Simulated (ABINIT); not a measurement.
# ZrSe2 (P-3m1): changed settings of a GW run in ABINIT, part 3 of 3

What do changed inputs do to GW on ZrSe2 (P-3m1)?

ABINIT 10.8.3; PBE and many-body steps on it, plane waves. Known limits of the many-body steps: not at the basis limit; mesh may overstate the screening; no spin-orbit coupling; coarse k mesh.

So far. Step 4 (No symmetry in the self-energy): Against G0W0 in ABINIT (3×3×2 mesh, 101 bands, screening to 108.8 eV, Godby-Needs plasmon pole), the gap moves by +0.000 eV. Step 5 (Broadening of the poles): Against G0W0 in ABINIT (3×3×2 mesh, 101 bands, screening to 108.8 eV, Godby-Needs plasmon pole), the gap moves by +0.000 eV.

## 10. Another k mesh than the file's

Level of this step: G0W0 on PBE, plane waves, norm-conserving pseudopotentials (ABINIT).

Input file run.abi:

```
acell 3*1.0 Angstrom
rprim 
  3.766000190149 -0.000000044124 0.000000000000
  -1.883000056862 3.261451857388 0.000000000000
  0.000000000000 0.000000000000 6.150000000000
ntypat 2
znucl 40 34
natom 3
typat 1 2 2
xred 
  -0.000000000000 -0.000000000000 0.000000000000
  0.666666666667 0.333333333333 0.741954180108
  0.333333333333 0.666666666667 0.258045819892
pp_dirpath "pseudos"
pseudos "Zr.upf, Se.upf"
ecut 48
ngkpt 4 4 3
nshiftk 1
shiftk 0 0 0
kptopt 1
chksymbreak 0
istwfk *1
occopt 1
irdwfk 1
optdriver 4
nband 101
gwcalctyp 0
ecutsigx 48
symsigma 1
nkptgw 2
kptgw 
  0.0000000000 0.0000000000 0.0000000000
  0.3333333333 0.0000000000 0.5000000000
bdgw 
  28 32
  29 32
ecuteps 4
irdscr 1
ppmodel 1
indata_prefix "in"
outdata_prefix "out"
tmpdata_prefix "tmp"
```

Run with:

```console
OMP_NUM_THREADS=1 mpirun -n 8 abinit run.abi > log
```

Output:

```text
.Version 10.8.3 of ABINIT. v10.8.2 released Aug 2026.

 Symmetries : space group P-3 m 1 (#164); Bravais hP (primitive hexag.)
================================================================================
 Values of the parameters that define the memory need of the present run
     intxc =       0    ionmov =       0      iscf =       7    lmnmax =       6
     lnmax =       6     mgfft =      75  mpssoang =       3    mqgrid =    3625
     natom =       3  nloc_mem =       1    nspden =       1   nspinor =       1
    nsppol =       1      nsym =      12    n1xccc =    2501    ntypat =       2
    occopt =       1   xclevel =       2
-    mband =         101        mffmem =           1         mkmem =           2
       mpw =        8120          nfft =      172800          nkpt =           9
================================================================================
  Rough estimation (10% accuracy) of disk space for files :
================================================================================

--------------------------------------------------------------------------------
------------- Echo of variables that govern the present computation ------------
--------------------------------------------------------------------------------
 -outvars: echo values of preprocessed input variables --------
            acell      1.8897261259E+00  1.8897261259E+00  1.8897261259E+00 Bohr

             bdgw          28      32      29      32
      chksymbreak           0
             ecut      4.80000000E+01 Hartree
          ecuteps      4.00000000E+00 Hartree
         ecutsigx      4.80000000E+01 Hartree
          ecutwfn      4.80000000E+01 Hartree
-          fftalg         312
           irdscr           1
           irdwfk           1

[...]
.Using double precision arithmetic ; gwpc =  8

 Real(R)+Recip(G) space primitive vectors, cartesian coordinates (Bohr,Bohr^-1):
 R(1)=  7.1167089 -0.0000001  0.0000000  G(1)=  0.1405144  0.0811260  0.0000000
 R(2)= -3.5583544  6.1632508  0.0000000  G(2)=  0.0000000  0.1622520  0.0000000
 R(3)=  0.0000000  0.0000000 11.6218157  G(3)=  0.0000000  0.0000000  0.0860451
 Unit cell volume ucvol=  5.0975680E+02 bohr^3
 Angles (23,13,12)=  9.00000000E+01  9.00000000E+01  1.20000000E+02 degrees

--- Pseudopotential description ------------------------------------------------
- Zr Generated using ONCVPSP code by D. R. Hamann
- 40.00000  12.00000  171031                  znucl, zion, pspdat
12 -101130 2 -1 1622                          pspcod,pspxc,lmax,lloc,mmax
     nproj     2     2     2
  pspatm : epsatm=   18.79874225
         --- l  ekb(1:nproj) -->
[...]
pspatm: atomic psp has been read  and splines computed

- Se Generated using ONCVPSP code by D. R. Hamann
- 34.00000  24.00000  171031                  znucl, zion, pspdat
12 -101130 2 -1 1214                          pspcod,pspxc,lmax,lloc,mmax
     nproj     2     2     2
  pspatm : epsatm=   25.39064422
         --- l  ekb(1:nproj) -->
[...]
1   -7.179526   -2.430107
             2  -10.025082   -4.447563
 pspatm: atomic psp has been read  and splines computed

   4.17480184E+03                                ecore*ucvol(ha*bohr**3)
--------------------------------------------------------------------------------

--- !ERROR
message: |
    Cannot continue, basic dimensions/parameters reported in the header do not agree with input file.
    Check consistency between the content of the WFK external file and the input file.

--- !ERROR
message: |
    Cannot continue, basic dimensions/parameters reported in the header do not agree with input file.
    Check consistency between the content of the WFK external file and the input file.

--- from the log ---
Cannot continue, basic dimensions/parameters reported in the header do not agree with input file.
    Check consistency between the content of the WFK external file and the input file.
```

Run time: 2 s. Hardware: 8 MPI ranks of AMD EPYC 9R45, shared host; peak memory 0.06 GiB.

The run stopped with an error after 2 s.

The program's words: Cannot continue, basic dimensions/parameters reported in the header do not agree with input file. Check consistency between the content of the WFK external file and the input file.

The fault put into this input: another k mesh than the file's.

## 11. The runs together

Times are wall times on 8 MPI ranks of AMD EPYC 9R45, shared host, good to a factor of about two. A run's time includes the screening step that it read.

| run | mesh | bands | screening cutoff (eV) | DFT gap (eV) | gap on the mesh (eV) | direct (eV) | ε∞ used | time |
| --- | --- | --- | --- | --- | --- | --- | --- | --- |
| base | 3×3×2 | 101 | 108.8 | 0.475 | 0.996 | 1.738 | 33.22 | 14 s |
| no symmetry in the self-energy | 3×3×2 | 101 | 108.8 | 0.475 | 0.996 | 1.738 | 33.22 | 16 s |
| broadening of the poles | 3×3×2 | 101 | 108.8 | 0.475 | 0.996 | 1.739 | 33.22 | 14 s |
| scissors in G | 3×3×2 | 101 | 108.8 | 0.475 | 1.113 | 1.869 | 33.22 | 14 s |
| exchange cutoff | 3×3×2 | 101 | 108.8 | 0.475 | 0.592 | 1.267 | 33.22 | 13 s |
| smaller part of the screening matrix | 3×3×2 | 101 | 27.2 | 0.475 | 0.975 | 1.776 | 33.22 | 13 s |

## 12. Summary of results

| Property | Result |
| --- | --- |
| base | 0.996 eV |
| no symmetry in the self-energy | 0.996 eV |
| broadening of the poles | 0.996 eV |
| scissors in G | 1.113 eV |
| exchange cutoff | 0.592 eV |
| smaller part of the screening matrix | 0.975 eV |
| known limits | not at the basis limit; mesh may overstate the screening; no spin-orbit coupling; coarse k mesh |

In words: No symmetry in the self-energy: no change against base (keys changed: symsigma). Broadening of the poles: no change against base (keys changed: zcut). Scissors in G: +0.117 eV against base (keys changed: mbpt_sciss). Exchange cutoff: −0.404 eV against base (keys changed: ecutsigx). Smaller part of the screening matrix: −0.021 eV against base (keys changed: ecuteps). Bands and cutoff are finite, so the gap is not at the basis limit. The miss can reach some tenths of an eV and take either sign; the mesh is an error of its own. In the G0W0 runs levels were corrected at 2 k points alone, so a gap called «on the mesh» is the least over those, and an edge elsewhere would be missed. The 3×3×2 mesh is coarse for this cell, which bears on the long-range parts of exchange and screening. For the PBE start: The RPA ε∞ on this mesh reaches over 25; with a narrow direct gap a coarse mesh can overstate it, and the correction is then too small. The many-body steps are scalar-relativistic: spin-orbit coupling is not in them.

[Paths, hosts, dates, memory and timing lines, banners, echoed tables and standing remarks are left out of the program output.]

[Logs are printed without paths, hosts, clocks, repeated set-up lines and the standing remarks that a program may print on its own settings, such as how far it seeks lower states.]

[Runs of the session that timed out or met a known fault of the program may be left out.]

[Hosts, paths, dates, database ids (printed as entryN), source tags and the programs' standing remarks are cut or masked in the printed files.]

[G0W0 gaps are taken among the corrected bands and points alone; a level outside them can change the order at an edge.]

[Where the unnamed code stands beside ABINIT at settings called matched, ABINIT's density can come from a denser mesh and the files from another edition; pairs whose starting gaps differed by over 0.03 eV were left out, so agreement reads better than it is.]
